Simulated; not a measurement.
## Magnetic state of AlV3 from several starts

It takes space group Pm-3n (No. 223, cubic). Conventional cell: a = 4.790 Å, b = 4.790 Å, c = 4.790 Å, α = 90.00°, β = 90.00°, γ = 90.00°. Nearest to Al lie 12 V at 2.68 Å. V has 2 V at 2.39 Å and 4 Al at 2.68 Å nearest. Farther neighbours are not listed.

| Quantity | Value |
| --- | --- |
| method | PBEsol; plane-wave spin-polarised DFT, collinear, default PAW files, self-consistent single point (and 1 further level or step) |
| program | unnamed code |
| settings of one run | cutoff 420 eV, 10×10×10 k-mesh, Fermi-Dirac occupations, smearing width 0.1 eV, start orbitals atoms, PAW set soft 2 |
| cost | 2 runs, 3.1 min in all on 4 threads of Arm Neoverse V2, shared host (the runs of this entry) |
| notes | The program’s warnings: seeded moment not kept. Functional: PBEsol. The cell is a computed entry of a database, at its computed volume; whether it is the phase that this substance takes at low temperature was not checked, so the results belong to this structure alone. |
| lowest state found | non-magnetic |
| starts that kept a moment | 0 of 2 |

None of the 2 starts keeps a moment, so these runs find no magnetism at this level; orders in larger cells may still exist. The runs' energies spread over under 0.001 meV an atom.

[Hosts, paths, dates, database ids (printed as entryN), source tags and the programs' standing remarks are cut or masked in the printed files.]

[Where a cell is said to come from a database of computed structures, the database is the Materials Project.]
